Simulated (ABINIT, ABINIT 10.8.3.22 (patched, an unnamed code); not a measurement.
**A GW run on KF (Carobbiite) in ABINIT, with inputs changed**

What do changed inputs do to GW on KF (Carobbiite)?

Program: ABINIT 10.8.3.22 (patched build). Level of theory: LDA and many-body steps on it, plane waves. Results are calculated unless marked as measured.

### 1. Set-up

Symmetry: Fm-3m, No. 225, cubic system. Conventional cell: a = 5.344 Å, b = 5.344 Å, c = 5.344 Å, α = 90.00°, β = 90.00°, γ = 90.00°. Nearest to K lie 6 F at 2.67 Å. Nearest to F lie 6 K at 2.67 Å. Farther neighbours and most contacts between anions are not listed.

The cell and positions come from the Crystallography Open Database and are kept as given unless a step says otherwise.

### 2. Screening, 4×4×4 mesh, 43 bands, screening to 114.3 eV

This step: ABINIT 10.8.3.22 (patched build); RPA screening on LDA, plane waves, norm-conserving pseudopotentials.

The RPA dielectric matrix is built and inverted for each q.

Contents of run.abi:

```
acell 3*1.0 Angstrom
rprim 
  -0.000000000000 2.671850000000 2.671850000000
  2.671850000000 -0.000000000000 2.671850000000
  2.671850000000 2.671850000000 0.000000000000
ntypat 2
znucl 19 9
natom 2
typat 1 2
xred 
  0.000000000000 0.000000000000 0.000000000000
  0.500000000000 0.500000000000 0.500000000000
pp_dirpath "pseudos"
pseudos "K.upf, F.upf"
ecut 36
ngkpt 4 4 4
nshiftk 1
shiftk 0 0 0
kptopt 1
chksymbreak 0
istwfk *1
occopt 1
irdwfk 1
optdriver 3
nband 43
ecuteps 4.2
inclvkb 2
awtr 1
symchi 1
indata_prefix "in"
outdata_prefix "out"
tmpdata_prefix "tmp"
```

Run with:

```bash
abinit run.abi > log
```

Output:

```text
.Version 10.8.3.22 of ABINIT. v10.8.2 released Aug 2026.

 Symmetries : space group Fm -3 m (#225); Bravais cF (face-center cubic)
[... echo of the input left out ...]
== DATASET  1 ==================================================================
-   mpi_nproc: 1, omp_nthreads: -1 (-1 if OMP is not activated)

--- !DatasetInfo
iteration_state: {dtset: 1, }
dimensions: {natom: 2, nkpt: 8, mband: 43, nsppol: 1, nspinor: 1, nspden: 1, mpw: 2685, }
cutoff_energies: {ecut:  36.0, pawecutdg:  -1.0, }
electrons: {nelect:   1.60000000E+01, charge:   0.00000000E+00, occopt:   1.00000000E+00, tsmear:   1.00000000E-02, }

 SCREENING: Calculation of the susceptibility and dielectric matrices

 Based on a program developped by R.W. Godby, V. Olevano, G. Onida, and L. Reining.
 Incorporated in ABINIT by V. Olevano, G.-M. Rignanese, and M. Torrent.
.Using double precision arithmetic ; gwpc =  8

[... cell and pseudopotentials left out ...]
--------------------------------------------------------------------------------

 ==== K-mesh for the wavefunctions ====
 Number of points in the irreducible wedge :     8
[... list of points left out ...]
 Together with 48 symmetry operations and time-reversal symmetry
 yields    64 points in the full Brillouin Zone.

 ==== Q-mesh for the screening function ====
 Number of points in the irreducible wedge :     8
[... list of points left out ...]
 Together with 48 symmetry operations and time-reversal symmetry
 yields    64 points in the full Brillouin Zone.

 setmesh: FFT mesh size selected  =    25x   25x   25
          total number of points  =        15625

 vcoul_init : cutoff-mode = AUXILIARY_FUNCTION
 q-points for optical limit:   1
     1)      0.000010    0.000020    0.000030

- screening: taking advantage of time-reversal symmetry
- Maximum band index for partially occupied states nbvw = 8
- Remaining bands to be divided among processors   nbcw = 35
- Number of bands treated by each node ~35

 Number of electrons calculated from density =   16.0000; Expected =   16.0000
 average of density, n =  0.062152
 r_s =    1.5661
 omega_plasma =   24.0483 [eV]

 calculating chi0 at frequencies [eV] :
  1    0.000000E+00    0.000000E+00
  2    0.000000E+00    2.404829E+01

--------------------------------------------------------------------------------
  q-point number  1        q = ( 0.000000, 0.000000, 0.000000) [r.l.u.]
--------------------------------------------------------------------------------
[... chi0 elements left out ...]
 For q-point:  0.000010 0.000020 0.000030
  dielectric constant =   1.9501
  dielectric constant without local fields =   2.1521

  Average fulfillment of the sum rule on Im[epsilon] for q-point    1 :     42.91  [%]
[... wings left out ...]
  q-point number  2        q = ( 0.250000, 0.000000, 0.000000) [r.l.u.]
--------------------------------------------------------------------------------
[... chi0 elements left out ...]
  Average fulfillment of the sum rule on Im[epsilon] for q-point    2 :     58.73  [%]

 [... 6 further q-points ...]
```

Run time: 14 s. Hardware: 1 MPI rank of Arm Neoverse V1, shared host; peak memory 0.16 GiB.

Numbers from this step:

```yaml
eps_infinity_with_local_fields_on_this_mesh_along_the_program_s_q_direction: 1.950
the_same_without_local_fields: 2.152
plasma_frequency: 24.05 eV
plane_waves_in_the_screening_matrix: 113
```

Local fields lower ε∞ by 9 %. On a Γ-centred mesh this coarse the value itself is usually too large, while a short band sum pulls it down.

### 3. Base

The self-energy is evaluated for the states that the input lists, and the levels follow from it, in one-shot runs by the linearised quasiparticle equation.

This step: G0W0 on LDA, plane waves, norm-conserving pseudopotentials.

run.abi: that of step 2 with these lines changed.

```diff
@@ -23,8 +23,15 @@
 irdwfk 1
-optdriver 3
+optdriver 4
 nband 43
+gwcalctyp 0
+ecutsigx 36
+symsigma 1
+nkptgw 1
+kptgw 
+  0.0000000000 0.0000000000 0.0000000000
+bdgw 
+  6 12
 ecuteps 4.2
-inclvkb 2
-awtr 1
-symchi 1
+irdscr 1
+ppmodel 1
 indata_prefix "in"
```

Run with:

```bash
abinit run.abi > log
```

Output:

```text
.Version 10.8.3.22 of ABINIT. v10.8.2 released Aug 2026.

 Symmetries : space group Fm -3 m (#225); Bravais cF (face-center cubic)
[... echo of the input left out ...]
== DATASET  1 ==================================================================
-   mpi_nproc: 1, omp_nthreads: -1 (-1 if OMP is not activated)

--- !DatasetInfo
iteration_state: {dtset: 1, }
dimensions: {natom: 2, nkpt: 8, mband: 43, nsppol: 1, nspinor: 1, nspden: 1, mpw: 2685, }
cutoff_energies: {ecut:  36.0, pawecutdg:  -1.0, }
electrons: {nelect:   1.60000000E+01, charge:   0.00000000E+00, occopt:   1.00000000E+00, tsmear:   1.00000000E-02, }

 SIGMA: Calculation of the GW corrections

 Based on a program developped by R.W. Godby, V. Olevano, G. Onida, and L. Reining.
 Incorporated in ABINIT by V. Olevano, G.-M. Rignanese, and M. Torrent.
.Using double precision arithmetic ; gwpc =  8

[... cell and pseudopotentials left out ...]
--------------------------------------------------------------------------------

 ==== K-mesh for the wavefunctions ====
 Number of points in the irreducible wedge :     8
[... list of points left out ...]
 Together with 48 symmetry operations and time-reversal symmetry
 yields    64 points in the full Brillouin Zone.

 ==== Q-mesh for screening function ====
 Number of points in the irreducible wedge :     8
[... list of points left out ...]
 Together with 48 symmetry operations and time-reversal symmetry
 yields    64 points in the full Brillouin Zone.

 vcoul_init : cutoff-mode = AUXILIARY_FUNCTION
 q-points for optical limit:   1
     1)      0.000010    0.000020    0.000030
 setmesh: FFT mesh size selected  =    40x   40x   40
          total number of points  =        64000

 Number of electrons calculated from density =   16.0000; Expected =   16.0000
 average of density, n =  0.062152
 r_s =    1.5661
 omega_plasma =   24.0483 [eV]

 === KS Band Gaps ===
  >>>> For spin  1
   Minimum direct gap =   5.8215 [eV], located at k-point      :   0.0000  0.0000  0.0000
   Fundamental gap    =   5.8215 [eV], Top of valence bands at :   0.0000  0.0000  0.0000
                                       Bottom of conduction at :   0.0000  0.0000  0.0000
 SIGMA fundamental parameters:
 PLASMON POLE MODEL  1
 number of plane-waves for SigmaX                 2685
 number of plane-waves for SigmaC and W            113
 number of plane-waves for wavefunctions          2685
 number of bands                                    43
 number of independent spin polarizations            1
 number of spinorial components                      1
 number of k-points in IBZ                           8
 number of q-points in IBZ                           8
 number of symmetry operations                      48
 number of k-points in BZ                           64
 number of q-points in BZ                           64
 number of frequencies for dSigma/dE                 9
 frequency step for dSigma/dE [eV]                0.25
 number of omega for Sigma on real axis              0
 max omega for Sigma on real axis  [eV]           0.00
 zcut for avoiding poles [eV]                     0.10

 EPSILON^-1 parameters (SCR file):
 dimension of the eps^-1 matrix on file            113
 dimension of the eps^-1 matrix used               113
 number of plane-waves for wavefunctions          2685
 number of bands                                    43
 number of q-points in IBZ                           8
 number of frequencies                               2
 number of real frequencies                          1
 number of imag frequencies                          1

 matrix elements of self-energy operator (all in [eV])

 Perturbative Calculation

--- !SelfEnergy_ee
iteration_state: {dtset: 1, }
kpoint     : [   0.000,    0.000,    0.000, ]
spin       : 1
KS_gap     :    5.821
QP_gap     :    9.829
Delta_QP_KS:    4.007
data: !SigmaeeData |
     Band     E0 <VxcDFT>   SigX SigC(E0)      Z dSigC/dE  Sig(E)    E-E0       E
        6  -0.305 -21.597 -29.368   5.038   0.808  -0.237 -23.806  -2.209  -2.515
        7  -0.305 -21.597 -29.368   5.038   0.808  -0.237 -23.806  -2.209  -2.515
        8  -0.305 -21.597 -29.368   5.038   0.808  -0.237 -23.806  -2.209  -2.515
        9   5.516  -8.806  -4.130  -2.670   0.896  -0.116  -7.008   1.798   7.314
       10  10.239 -11.047  -4.836  -2.726   0.890  -0.123  -7.945   3.102  13.340
       11  10.239 -11.047  -4.836  -2.726   0.890  -0.123  -7.945   3.102  13.340
       12  10.239 -11.047  -4.836  -2.726   0.890  -0.123  -7.945   3.102  13.340

== END DATASET(S) ==============================================================
================================================================================

 -outvars: echo values of variables after computation  --------
           etotal      0.0000000000E+00
            nband          43
             nkpt           8
          spgroup         225
 [... the other variables as echoed above ...]

 Calculation completed.
```

The job ended after 4.2 s (1 MPI rank; peak memory 0.18 GiB).

This step gave:

| Property | Result |
| --- | --- |
| G0W0 gap on the points computed | 9.829 eV |
| starting gap on the mesh | 5.822 eV |
| k of the valence top | 0, 0, 0 |
| k of the conduction bottom | 0, 0, 0 |
| Z at the valence top | 0.808 |
| Z at the conduction bottom | 0.896 |
| least direct G0W0 gap on the computed points | 9.829 eV |

The gap on the mesh goes from 5.82 eV to 9.83 eV, a correction of +4.01 eV.

### 4. Scissors in G

run.abi: that of step 3 with these lines changed.

```diff
@@ -36,2 +36,3 @@
 ppmodel 1
+mbpt_sciss 0.5 eV
 indata_prefix "in"
```

Run with:

```bash
abinit run.abi > log
```

Output:

```text
.Version 10.8.3.22 of ABINIT. v10.8.2 released Aug 2026.

 Symmetries : space group Fm -3 m (#225); Bravais cF (face-center cubic)
[... echo of the input left out ...]
== DATASET  1 ==================================================================
-   mpi_nproc: 1, omp_nthreads: -1 (-1 if OMP is not activated)

--- !DatasetInfo
iteration_state: {dtset: 1, }
dimensions: {natom: 2, nkpt: 8, mband: 43, nsppol: 1, nspinor: 1, nspden: 1, mpw: 2685, }
cutoff_energies: {ecut:  36.0, pawecutdg:  -1.0, }
electrons: {nelect:   1.60000000E+01, charge:   0.00000000E+00, occopt:   1.00000000E+00, tsmear:   1.00000000E-02, }

 SIGMA: Calculation of the GW corrections

 Based on a program developped by R.W. Godby, V. Olevano, G. Onida, and L. Reining.
 Incorporated in ABINIT by V. Olevano, G.-M. Rignanese, and M. Torrent.
.Using double precision arithmetic ; gwpc =  8

[... cell and pseudopotentials left out ...]
--------------------------------------------------------------------------------

 ==== K-mesh for the wavefunctions ====
 Number of points in the irreducible wedge :     8
[... list of points left out ...]
 Together with 48 symmetry operations and time-reversal symmetry
 yields    64 points in the full Brillouin Zone.

 ==== Q-mesh for screening function ====
 Number of points in the irreducible wedge :     8
[... list of points left out ...]
 Together with 48 symmetry operations and time-reversal symmetry
 yields    64 points in the full Brillouin Zone.

 vcoul_init : cutoff-mode = AUXILIARY_FUNCTION
 q-points for optical limit:   1
     1)      0.000010    0.000020    0.000030
 setmesh: FFT mesh size selected  =    40x   40x   40
          total number of points  =        64000

 Number of electrons calculated from density =   16.0000; Expected =   16.0000
[...]
number of frequencies for dSigma/dE                 9
 frequency step for dSigma/dE [eV]                0.25
 number of omega for Sigma on real axis              0
 max omega for Sigma on real axis  [eV]           0.00
 zcut for avoiding poles [eV]                     0.10
 scissor energy [eV]                              0.50

 EPSILON^-1 parameters (SCR file):
 dimension of the eps^-1 matrix on file            113
 dimension of the eps^-1 matrix used               113
 number of plane-waves for wavefunctions          2685
 number of bands                                    43
 number of q-points in IBZ                           8
 number of frequencies                               2
 number of real frequencies                          1
 number of imag frequencies                          1

 matrix elements of self-energy operator (all in [eV])

 Perturbative Calculation

--- !SelfEnergy_ee
iteration_state: {dtset: 1, }
kpoint     : [   0.000,    0.000,    0.000, ]
spin       : 1
KS_gap     :    5.821
QP_gap     :    9.869
Delta_QP_KS:    4.048
data: !SigmaeeData |
     Band     E0 <VxcDFT>   SigX SigC(E0)      Z dSigC/dE  Sig(E)    E-E0       E
        6  -0.305 -21.597 -29.368   5.048   0.809  -0.237 -23.799  -2.202  -2.508
        7  -0.305 -21.597 -29.368   5.048   0.809  -0.237 -23.799  -2.202  -2.508
        8  -0.305 -21.597 -29.368   5.048   0.809  -0.237 -23.799  -2.202  -2.508
        9   5.516  -8.806  -4.130  -2.675   0.896  -0.116  -6.961   1.846   7.362
       10  10.239 -11.047  -4.836  -2.731   0.890  -0.123  -7.894   3.153  13.391
       11  10.239 -11.047  -4.836  -2.731   0.890  -0.123  -7.894   3.153  13.391
       12  10.239 -11.047  -4.836  -2.731   0.890  -0.123  -7.894   3.153  13.391

== END DATASET(S) ==============================================================
================================================================================

 -outvars: echo values of variables after computation  --------
           etotal      0.0000000000E+00
            nband          43
             nkpt           8
          spgroup         225
 [... the other variables as echoed above ...]

 Calculation completed.
```

Wall time 4.2 s (1 MPI rank); peak memory 0.18 GiB.

This step gave:

| Item | Value |
| --- | --- |
| G0W0 gap on the points computed | 9.870 eV |
| starting gap on the mesh | 5.822 eV |
| k of the valence top | 0, 0, 0 |
| k of the conduction bottom | 0, 0, 0 |
| Z at the valence top | 0.809 |
| Z at the conduction bottom | 0.896 |
| least direct G0W0 gap on the computed points | 9.870 eV |

### 5. Contour deformation on a plasmon-pole file

run.abi: that of step 4 with these lines changed.

```diff
@@ -25,3 +25,3 @@
 nband 43
-gwcalctyp 0
+gwcalctyp 2
 ecutsigx 36
@@ -35,4 +35,2 @@
 irdscr 1
-ppmodel 1
-mbpt_sciss 0.5 eV
 indata_prefix "in"
```

Run with:

```bash
abinit run.abi > log
```

Output:

```text
.Version 10.8.3.22 of ABINIT. v10.8.2 released Aug 2026.

 Symmetries : space group Fm -3 m (#225); Bravais cF (face-center cubic)
================================================================================
 Values of the parameters that define the memory need of the present run
     intxc =       0    ionmov =       0      iscf =       7    lmnmax =       6
     lnmax =       6     mgfft =      40  mpssoang =       3    mqgrid =    3001
     natom =       2  nloc_mem =       1    nspden =       1   nspinor =       1
    nsppol =       1      nsym =      48    n1xccc =    2501    ntypat =       2
    occopt =       1   xclevel =       1
-    mband =          43        mffmem =           1         mkmem =           8
       mpw =        2685          nfft =       64000          nkpt =           8
================================================================================
  Rough estimation (10% accuracy) of disk space for files :
================================================================================

--------------------------------------------------------------------------------
------------- Echo of variables that govern the present computation ------------
--------------------------------------------------------------------------------
 -outvars: echo values of preprocessed input variables --------
            acell      1.8897261259E+00  1.8897261259E+00  1.8897261259E+00 Bohr

             bdgw           6      12
      chksymbreak           0
             ecut      3.60000000E+01 Hartree
          ecuteps      4.20000000E+00 Hartree
         ecutsigx      3.60000000E+01 Hartree
          ecutwfn      3.60000000E+01 Hartree
-          fftalg         112
        gwcalctyp           2
           irdscr           1
           irdwfk           1

[...]
1)      0.000010    0.000020    0.000030
 setmesh: FFT mesh size selected  =    40x   40x   40
          total number of points  =        64000

 Number of electrons calculated from density =   16.0000; Expected =   16.0000
 average of density, n =  0.062152
 r_s =    1.5661
 omega_plasma =   24.0483 [eV]

 === KS Band Gaps ===
  >>>> For spin  1
   Minimum direct gap =   5.8215 [eV], located at k-point      :   0.0000  0.0000  0.0000
   Fundamental gap    =   5.8215 [eV], Top of valence bands at :   0.0000  0.0000  0.0000
                                       Bottom of conduction at :   0.0000  0.0000  0.0000
 SIGMA fundamental parameters:
 CONTOUR DEFORMATION
 number of plane-waves for SigmaX                 2685
 number of plane-waves for SigmaC and W            113
 number of plane-waves for wavefunctions          2685
 number of bands                                    43
 number of independent spin polarizations            1
 number of spinorial components                      1
 number of k-points in IBZ                           8
 number of q-points in IBZ                           8
 number of symmetry operations                      48
 number of k-points in BZ                           64
 number of q-points in BZ                           64
 number of frequencies for dSigma/dE                 9
 frequency step for dSigma/dE [eV]                0.25
 number of omega for Sigma on real axis              0
 max omega for Sigma on real axis  [eV]           0.00
 zcut for avoiding poles [eV]                     0.10

 EPSILON^-1 parameters (SCR file):
 dimension of the eps^-1 matrix on file            113
 dimension of the eps^-1 matrix used               113
 number of plane-waves for wavefunctions          2685
 number of bands                                    43
 number of q-points in IBZ                           8
 number of frequencies                               2
 number of real frequencies                          1
 number of imag frequencies                          1

 matrix elements of self-energy operator (all in [eV])

 Perturbative Calculation

--- !ERROR
message: |
    Fatal error

--- from the log ---
Fatal error
```

It took 2.4 s on 1 MPI rank; peak memory 0.18 GiB.

The run stopped with an error after 2.4 s.

The fault put into this input: contour deformation on a plasmon-pole file.

### 6. Side by side

Times are wall times on 1 MPI rank of Arm Neoverse V1, shared host, good to a factor of about two. A run's time includes the screening step that it read.

```csv
run,mesh,bands,screening cutoff (eV),DFT gap (eV),gap on the mesh (eV),direct (eV),ε∞ used,time
base,4×4×4,43,114.3,5.822,9.829,9.829,1.95,18 s
scissors in G,4×4×4,43,114.3,5.822,9.870,9.870,1.95,18 s
```

### 7. What came out

```
base          : 9.829 eV
scissors in G : 9.870 eV
known limits  : not at the basis limit; coarse k mesh
```

What this shows: Scissors in G: +0.041 eV against base (keys changed: mbpt_sciss). Bands and cutoff are finite, so the gap is not at the basis limit. The miss can reach some tenths of an eV and take either sign; the mesh is an error of its own. In the G0W0 runs levels were corrected at 1 k point alone, so a gap called «on the mesh» is the least over those, and an edge elsewhere would be missed. The 4×4×4 mesh is coarse for this cell, which bears on the long-range parts of exchange and screening.

[Paths, hosts, dates, memory and timing lines, banners, echoed tables and standing remarks are left out of the program output.]

[Logs are printed without paths, hosts, clocks, repeated set-up lines and the standing remarks that a program may print on its own settings, such as how far it seeks lower states.]

[Runs of the session that timed out or met a known fault of the program may be left out.]

[Hosts, paths, dates, database ids (printed as entryN), source tags and the programs' standing remarks are cut or masked in the printed files.]

[G0W0 gaps are taken among the corrected bands and points alone; a level outside them can change the order at an edge.]

[Where the unnamed code stands beside ABINIT at settings called matched, ABINIT's density can come from a denser mesh and the files from another edition; pairs whose starting gaps differed by over 0.03 eV were left out, so agreement reads better than it is.]
